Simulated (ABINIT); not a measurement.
# SnSe2 (P-3m1): G0W0 with and without spin-orbit coupling

Wanted: the effect of spin-orbit coupling on the quasiparticle gap of SnSe2 (P-3m1).

Main program and level: ABINIT 10.8.3; PBE and many-body steps on it, plane waves.

**The experiments to reproduce.**

- Gap 1.21 ± 0.04 eV: quasiparticle gap from STS band edges on large flat area; scanning tunneling spectroscopy, log dI/dV edge fit; 77.6 K; bulk crystal (n-type SnSe2 region of partially converted crystal) (“Lateral heterostructures formed by thermally converting n-type SnSe2 to p-type SnSe”, 2018, arxiv:1804.01202).

- Gap 1 eV: indirect gap from optical absorption (approximate); optical absorption; bulk crystal (quoted in “Lateral heterostructures formed by thermally converting n-type SnSe2 to p-type SnSe”, 2018, arxiv:1804.01202).

- Gap 1.207 eV: direct band-edge excitonic transition; piezoreflectance; 300 K; bulk crystal (CVT-grown single crystal) (“Temperature Dependent Excitonic Transition Energy and Enhanced Electron-Phonon Coupling in Layered Ternary SnS2-xSex Semiconductors with Fully Tunable Stoichiometry”, 2021, pmc:8069899).

### Step 1. The structure

Symmetry: P-3m1, No. 164, trigonal system. Conventional cell: a = 3.811 Å, b = 3.811 Å, c = 6.136 Å, α = 90.00°, β = 90.00°, γ = 120.00°. Nearest to Sn lie 6 Se at 2.68 Å. Nearest to Se lie 3 Sn at 2.68 Å. Farther neighbours and most contacts between anions are not listed.

The cell and positions come from the Crystallography Open Database and are kept as given unless a step says otherwise.

### Step 2. Empty states on the mesh, 3×3×2 mesh, 114 bands

This step: ABINIT 10.8.3; DFT, PBE, plane waves, norm-conserving pseudopotentials.

The sums over transitions need many empty states on a uniform mesh; this step solves for them.

The input, run.abi:

```
acell 3*1.0 Angstrom
rprim 
  3.810999999987 0.000000000003 0.000000000000
  -1.905499999996 3.300422813810 0.000000000000
  0.000000000000 0.000000000000 6.136000000000
ntypat 2
znucl 50 34
natom 3
typat 1 2 2
xred 
  0.000000000000 0.000000000000 0.000000000000
  0.333333333333 0.666666666667 0.249000000000
  0.666666666667 0.333333333333 0.751000000000
pp_dirpath "pseudos"
pseudos "Sn.upf, Se.upf"
ecut 48
ngkpt 3 3 2
nshiftk 1
shiftk 0 0 0
kptopt 1
chksymbreak 0
iscf -2
irdden 1
istwfk *1
nband 114
nbdbuf 10
tolwfr 1e-09
nstep 60
prtvol 0
indata_prefix "in"
outdata_prefix "out"
tmpdata_prefix "tmp"
```

Run with:

```sh
$ OMP_NUM_THREADS=1 mpirun -n 4 abinit run.abi > log
```

Numbers of over 12 decimals in the logs are rounded to 6 here.

Output:

```text
.Version 10.8.3 of ABINIT. v10.8.2 released Aug 2026.

 Symmetries : space group P-3 m 1 (#164); Bravais hP (primitive hexag.)
[... echo of the input left out ...]
== DATASET  1 ==================================================================
-   mpi_nproc: 4, omp_nthreads: 1 (-1 if OMP is not activated)

--- !DatasetInfo
iteration_state: {dtset: 1, }
dimensions: {natom: 3, nkpt: 6, mband: 114, nsppol: 1, nspinor: 1, nspden: 1, mpw: 8305, }
cutoff_energies: {ecut:  48.0, pawecutdg:  -1.0, }
[...]
1.83009    1.85935    1.85935    1.86893    1.87500    1.88711    1.88711    1.90494
   1.92528    1.92528    1.95363    1.97037    1.97037    1.97196    1.98119    1.98119
   2.07741    2.08130
 prteigrs : prtvol=0 or 1, do not print more k-points.

== END DATASET(S) ==============================================================
================================================================================

 -outvars: echo values of variables after computation  --------
            nband         114
             nkpt           6
          spgroup         164
 [... the other variables as echoed above ...]

 Calculation completed.
```

Run time: 51 s. Hardware: 4 MPI ranks of Arm Neoverse V1, shared host; peak memory 0.41 GiB.

This step gave:

```
gap                                                           : 1.100 eV
k of the valence top                                          : 0, 0, 0
k of the conduction bottom                                    : 0, 0, 0
least direct gap                                              : 1.100 eV
k points computed                                             : 6
lowest point of the top converged band, above the valence top : 46.20 eV
```

On this mesh the gap is 1.100 eV.

The density comes from a self-consistent run that is not shown.

### Step 3. Screening, 3×3×2 mesh, 104 bands, screening to 119.7 eV

The RPA dielectric matrix is built and inverted for each q.

This step: RPA screening on PBE, plane waves, norm-conserving pseudopotentials.

Edit run.abi of step 2 so:

```diff
@@ -21,10 +21,11 @@
 chksymbreak 0
-iscf -2
-irdden 1
 istwfk *1
-nband 114
-nbdbuf 10
-tolwfr 1e-09
-nstep 60
-prtvol 0
+occopt 1
+irdwfk 1
+optdriver 3
+nband 104
+ecuteps 4.4
+inclvkb 0
+awtr 1
+symchi 1
 indata_prefix "in"
```

Output:

```text
.Version 10.8.3 of ABINIT. v10.8.2 released Aug 2026.

 Symmetries : space group P-3 m 1 (#164); Bravais hP (primitive hexag.)
[... echo of the input left out ...]
== DATASET  1 ==================================================================
-   mpi_nproc: 4, omp_nthreads: 1 (-1 if OMP is not activated)

--- !DatasetInfo
iteration_state: {dtset: 1, }
dimensions: {natom: 3, nkpt: 6, mband: 104, nsppol: 1, nspinor: 1, nspden: 1, mpw: 8305, }
cutoff_energies: {ecut:  48.0, pawecutdg:  -1.0, }
electrons: {nelect:   7.00000000E+01, charge:   0.00000000E+00, occopt:   1.00000000E+00, tsmear:   1.00000000E-02, }

 SCREENING: Calculation of the susceptibility and dielectric matrices

 Based on a program developped by R.W. Godby, V. Olevano, G. Onida, and L. Reining.
 Incorporated in ABINIT by V. Olevano, G.-M. Rignanese, and M. Torrent.
.Using double precision arithmetic ; gwpc =  8

[... cell and pseudopotentials left out ...]
--------------------------------------------------------------------------------

 ==== K-mesh for the wavefunctions ====
 Number of points in the irreducible wedge :     6
[... list of points left out ...]
 Together with 12 symmetry operations and time-reversal symmetry
 yields    18 points in the full Brillouin Zone.

 ==== Q-mesh for the screening function ====
 Number of points in the irreducible wedge :     6
[... list of points left out ...]
 Together with 12 symmetry operations and time-reversal symmetry
 yields    18 points in the full Brillouin Zone.

 setmesh: FFT mesh size selected  =    25x   25x   48
          total number of points  =        30000

 vcoul_init : cutoff-mode = AUXILIARY_FUNCTION
 q-points for optical limit:   1
     1)      0.000010    0.000020    0.000030

- screening: taking advantage of time-reversal symmetry
- Maximum band index for partially occupied states nbvw = 35
- Remaining bands to be divided among processors   nbcw = 69
- Number of bands treated by each node ~17

 Number of electrons calculated from density =   70.0000; Expected =   70.0000
 average of density, n =  0.134403
 r_s =    1.2111
 omega_plasma =   35.3638 [eV]

 calculating chi0 at frequencies [eV] :
  1    0.000000E+00    0.000000E+00
  2    0.000000E+00    3.536384E+01

--------------------------------------------------------------------------------
  q-point number  1        q = ( 0.000000, 0.000000, 0.000000) [r.l.u.]
--------------------------------------------------------------------------------
[... chi0 elements left out ...]
 For q-point:  0.000010 0.000020 0.000030
  dielectric constant =  22.6852
  dielectric constant without local fields =  25.9938

  Average fulfillment of the sum rule on Im[epsilon] for q-point    1 :     30.59  [%]
[... wings left out ...]
  q-point number  2        q = ( 0.333333, 0.000000, 0.000000) [r.l.u.]
--------------------------------------------------------------------------------
[... chi0 elements left out ...]
  Average fulfillment of the sum rule on Im[epsilon] for q-point    2 :     33.45  [%]

 [... 4 further q-points ...]
```

Run time: 24 s. Hardware: 4 MPI ranks; peak memory 1.1 GiB.

Numbers from this step:

- ε∞ with local fields, on this mesh, along the program's q direction: 22.69
- the same without local fields: 25.99
- plasma frequency: 35.36 eV
- plane waves in the screening matrix: 245

Local fields lower ε∞ by 13 %. On a Γ-centred mesh this coarse the value itself is usually too large, while a short band sum pulls it down.

### Step 4. Scalar-relativistic

The self-energy is evaluated for the states that the input lists, and the levels follow from it, in one-shot runs by the linearised quasiparticle equation.

This step: G0W0 on PBE, plane waves, norm-conserving pseudopotentials.

Edit run.abi of step 3 so:

```diff
@@ -24,8 +24,15 @@
 irdwfk 1
-optdriver 3
+optdriver 4
 nband 104
+gwcalctyp 0
+ecutsigx 48
+symsigma 1
+nkptgw 1
+kptgw 
+  0.0000000000 0.0000000000 0.0000000000
+bdgw 
+  33 37
 ecuteps 4.4
-inclvkb 0
-awtr 1
-symchi 1
+irdscr 1
+ppmodel 1
 indata_prefix "in"
```

Output:

```text
.Version 10.8.3 of ABINIT. v10.8.2 released Aug 2026.

 Symmetries : space group P-3 m 1 (#164); Bravais hP (primitive hexag.)
[... echo of the input left out ...]
== DATASET  1 ==================================================================
-   mpi_nproc: 4, omp_nthreads: 1 (-1 if OMP is not activated)

--- !DatasetInfo
iteration_state: {dtset: 1, }
dimensions: {natom: 3, nkpt: 6, mband: 104, nsppol: 1, nspinor: 1, nspden: 1, mpw: 8305, }
cutoff_energies: {ecut:  48.0, pawecutdg:  -1.0, }
electrons: {nelect:   7.00000000E+01, charge:   0.00000000E+00, occopt:   1.00000000E+00, tsmear:   1.00000000E-02, }

 SIGMA: Calculation of the GW corrections

 Based on a program developped by R.W. Godby, V. Olevano, G. Onida, and L. Reining.
 Incorporated in ABINIT by V. Olevano, G.-M. Rignanese, and M. Torrent.
.Using double precision arithmetic ; gwpc =  8

[... cell and pseudopotentials left out ...]
--------------------------------------------------------------------------------

 ==== K-mesh for the wavefunctions ====
 Number of points in the irreducible wedge :     6
[... list of points left out ...]
 Together with 12 symmetry operations and time-reversal symmetry
 yields    18 points in the full Brillouin Zone.

 ==== Q-mesh for screening function ====
 Number of points in the irreducible wedge :     6
[... list of points left out ...]
 Together with 12 symmetry operations and time-reversal symmetry
 yields    18 points in the full Brillouin Zone.

 vcoul_init : cutoff-mode = AUXILIARY_FUNCTION
 q-points for optical limit:   1
     1)      0.000010    0.000020    0.000030
 setmesh: FFT mesh size selected  =    40x   40x   75
          total number of points  =       120000

 Number of electrons calculated from density =   70.0000; Expected =   70.0000
 average of density, n =  0.134403
 r_s =    1.2111
 omega_plasma =   35.3638 [eV]

 === KS Band Gaps ===
  >>>> For spin  1
   Minimum direct gap =   1.0998 [eV], located at k-point      :   0.0000  0.0000  0.0000
   Fundamental gap    =   1.0998 [eV], Top of valence bands at :   0.0000  0.0000  0.0000
                                       Bottom of conduction at :   0.0000  0.0000  0.0000
 SIGMA fundamental parameters:
 PLASMON POLE MODEL  1
 number of plane-waves for SigmaX                 8305
 number of plane-waves for SigmaC and W            245
 number of plane-waves for wavefunctions          8305
 number of bands                                   104
 number of independent spin polarizations            1
 number of spinorial components                      1
 number of k-points in IBZ                           6
 number of q-points in IBZ                           6
 number of symmetry operations                      12
 number of k-points in BZ                           18
 number of q-points in BZ                           18
 number of frequencies for dSigma/dE                 9
 frequency step for dSigma/dE [eV]                0.25
 number of omega for Sigma on real axis              0
 max omega for Sigma on real axis  [eV]           0.00
 zcut for avoiding poles [eV]                     0.10

 EPSILON^-1 parameters (SCR file):
 dimension of the eps^-1 matrix on file            245
 dimension of the eps^-1 matrix used               245
 number of plane-waves for wavefunctions          8305
 number of bands                                   104
 number of q-points in IBZ                           6
 number of frequencies                               2
 number of real frequencies                          1
 number of imag frequencies                          1

 matrix elements of self-energy operator (all in [eV])

 Perturbative Calculation

--- !SelfEnergy_ee
iteration_state: {dtset: 1, }
kpoint     : [   0.000,    0.000,    0.000, ]
spin       : 1
KS_gap     :    1.100
QP_gap     :    1.651
Delta_QP_KS:    0.551
data: !SigmaeeData |
     Band     E0 <VxcDFT>   SigX SigC(E0)      Z dSigC/dE  Sig(E)    E-E0       E
       33   5.249 -14.622 -16.811   2.235   0.792  -0.263 -14.586   0.036   5.285
       34   5.249 -14.622 -16.811   2.235   0.792  -0.263 -14.586   0.036   5.285
       35   5.637 -14.683 -16.739   2.122   0.794  -0.259 -14.630   0.053   5.689
       36   6.737 -13.871 -10.050  -3.078   0.812  -0.231 -13.267   0.604   7.341
       37   8.603 -11.502  -7.047  -3.926   0.817  -0.224 -11.070   0.432   9.035

== END DATASET(S) ==============================================================
================================================================================

 -outvars: echo values of variables after computation  --------
           etotal      0.0000000000E+00
            nband         104
             nkpt           6
          spgroup         164
 [... the other variables as echoed above ...]

 Calculation completed.
```

Elapsed: 6.7 s, on 4 MPI ranks; peak memory 1.1 GiB; 26 s of CPU time.

This step gave:

```yaml
g0w0_gap_on_the_points_computed: 1.652 eV
starting_gap_on_the_mesh: 1.100 eV
k_of_the_valence_top: 0, 0, 0
k_of_the_conduction_bottom: 0, 0, 0
z_at_the_valence_top: 0.794
z_at_the_conduction_bottom: 0.812
least_direct_g0w0_gap_on_the_computed_points: 1.652 eV
```

The gap on the mesh goes from 1.10 eV to 1.65 eV, a correction of +0.55 eV.

### Step 5. Empty states on the mesh, 3×3×2 mesh, 228 bands

This step: DFT, PBE with spin-orbit coupling, plane waves, norm-conserving pseudopotentials.

Edit run.abi of step 4 so:

```diff
@@ -16,2 +16,3 @@
 ecut 48
+nspinor 2
 ngkpt 3 3 2
@@ -21,18 +22,10 @@
 chksymbreak 0
+iscf -2
+irdden 1
 istwfk *1
-occopt 1
-irdwfk 1
-optdriver 4
-nband 104
-gwcalctyp 0
-ecutsigx 48
-symsigma 1
-nkptgw 1
-kptgw 
-  0.0000000000 0.0000000000 0.0000000000
-bdgw 
-  33 37
-ecuteps 4.4
-irdscr 1
-ppmodel 1
+nband 228
+nbdbuf 20
+tolwfr 1e-09
+nstep 60
+prtvol 0
 indata_prefix "in"
```

Output:

```text
.Version 10.8.3 of ABINIT. v10.8.2 released Aug 2026.

 Symmetries : space group P-3 m 1 (#164); Bravais hP (primitive hexag.)
[... echo of the input left out ...]
== DATASET  1 ==================================================================
-   mpi_nproc: 4, omp_nthreads: 1 (-1 if OMP is not activated)

--- !DatasetInfo
iteration_state: {dtset: 1, }
dimensions: {natom: 3, nkpt: 6, mband: 228, nsppol: 1, nspinor: 2, nspden: 1, mpw: 8305, }
cutoff_energies: {ecut:  48.0, pawecutdg:  -1.0, }
[...]
1.92517    1.92517    1.92558    1.92558    1.95357    1.95357    1.97000    1.97000
   1.97107    1.97107    1.97199    1.97199    1.97709    1.97709    1.98581    1.98581
   2.07759    2.07829    2.08018    2.08239
 prteigrs : prtvol=0 or 1, do not print more k-points.

== END DATASET(S) ==============================================================
================================================================================

 -outvars: echo values of variables after computation  --------
            nband         228
             nkpt           6
          spgroup         164
 [... the other variables as echoed above ...]

 Calculation completed.
```

Wall time 6.3 min (4 MPI ranks); peak memory 0.73 GiB; 25 min of CPU time.

This step gave:

```yaml
gap: 1.056 eV
k_of_the_valence_top: 0, 0, 0
k_of_the_conduction_bottom: 0, 0, 0
least_direct_gap: 1.056 eV
k_points_computed: 6
lowest_point_of_the_top_converged_band_above_the_valence_top: 46.14 eV
```

On this mesh the gap is 1.056 eV.

The density comes from a self-consistent run that is not shown, made with spin-orbit coupling and fully relativistic files.

### Step 6. Screening, 3×3×2 mesh, 208 bands, screening to 119.7 eV

This step: RPA screening on PBE with spin-orbit coupling, plane waves, norm-conserving pseudopotentials.

Edit run.abi of step 5 so:

```diff
@@ -22,10 +22,11 @@
 chksymbreak 0
-iscf -2
-irdden 1
 istwfk *1
-nband 228
-nbdbuf 20
-tolwfr 1e-09
-nstep 60
-prtvol 0
+occopt 1
+irdwfk 1
+optdriver 3
+nband 208
+ecuteps 4.4
+inclvkb 0
+awtr 1
+symchi 1
 indata_prefix "in"
```

Output:

```text
.Version 10.8.3 of ABINIT. v10.8.2 released Aug 2026.

 Symmetries : space group P-3 m 1 (#164); Bravais hP (primitive hexag.)
[... echo of the input left out ...]
== DATASET  1 ==================================================================
-   mpi_nproc: 4, omp_nthreads: 1 (-1 if OMP is not activated)

--- !DatasetInfo
iteration_state: {dtset: 1, }
dimensions: {natom: 3, nkpt: 6, mband: 208, nsppol: 1, nspinor: 2, nspden: 1, mpw: 8305, }
cutoff_energies: {ecut:  48.0, pawecutdg:  -1.0, }
electrons: {nelect:   7.00000000E+01, charge:   0.00000000E+00, occopt:   1.00000000E+00, tsmear:   1.00000000E-02, }

 SCREENING: Calculation of the susceptibility and dielectric matrices

 Based on a program developped by R.W. Godby, V. Olevano, G. Onida, and L. Reining.
 Incorporated in ABINIT by V. Olevano, G.-M. Rignanese, and M. Torrent.
.Using double precision arithmetic ; gwpc =  8

[... cell and pseudopotentials left out ...]
--------------------------------------------------------------------------------

 ==== K-mesh for the wavefunctions ====
 Number of points in the irreducible wedge :     6
[... list of points left out ...]
 Together with 12 symmetry operations and time-reversal symmetry
 yields    18 points in the full Brillouin Zone.

 ==== Q-mesh for the screening function ====
 Number of points in the irreducible wedge :     6
[... list of points left out ...]
 Together with 12 symmetry operations and time-reversal symmetry
 yields    18 points in the full Brillouin Zone.

 setmesh: FFT mesh size selected  =    25x   25x   48
          total number of points  =        30000

 vcoul_init : cutoff-mode = AUXILIARY_FUNCTION
 q-points for optical limit:   1
     1)      0.000010    0.000020    0.000030

- screening: taking advantage of time-reversal symmetry
- Maximum band index for partially occupied states nbvw = 70
- Remaining bands to be divided among processors   nbcw = 138
- Number of bands treated by each node ~34

 Number of electrons calculated from density =   70.0000; Expected =   70.0000
 average of density, n =  0.134403
 r_s =    1.2111
 omega_plasma =   35.3638 [eV]

 calculating chi0 at frequencies [eV] :
  1    0.000000E+00    0.000000E+00
  2    0.000000E+00    3.536384E+01

--------------------------------------------------------------------------------
  q-point number  1        q = ( 0.000000, 0.000000, 0.000000) [r.l.u.]
--------------------------------------------------------------------------------
[... chi0 elements left out ...]
 For q-point:  0.000010 0.000020 0.000030
  dielectric constant =  23.5819
  dielectric constant without local fields =  26.9560

  Average fulfillment of the sum rule on Im[epsilon] for q-point    1 :     30.61  [%]
[... wings left out ...]
  q-point number  2        q = ( 0.333333, 0.000000, 0.000000) [r.l.u.]
--------------------------------------------------------------------------------
[... chi0 elements left out ...]
  Average fulfillment of the sum rule on Im[epsilon] for q-point    2 :     33.47  [%]

 [... 4 further q-points ...]
```

Elapsed: 3.4 min, on 4 MPI ranks; peak memory 3.2 GiB.

This step gave:

- ε∞ with local fields, on this mesh, along the program's q direction: 23.58
- the same without local fields: 26.96
- plasma frequency: 35.36 eV
- plane waves in the screening matrix: 245

(Continued in part 2 of 2.)

[Paths, hosts, dates, memory and timing lines, banners, echoed tables and standing remarks are left out of the program output.]

[Logs are printed without paths, hosts, clocks, repeated set-up lines and the standing remarks that a program may print on its own settings, such as how far it seeks lower states.]

[Runs of the session that timed out or met a known fault of the program may be left out.]

[Hosts, paths, dates, database ids (printed as entryN), source tags and the programs' standing remarks are cut or masked in the printed files.]

[G0W0 gaps are taken among the corrected bands and points alone; a level outside them can change the order at an edge.]

[Where the unnamed code stands beside ABINIT at settings called matched, ABINIT's density can come from a denser mesh and the files from another edition; pairs whose starting gaps differed by over 0.03 eV were left out, so agreement reads better than it is.]
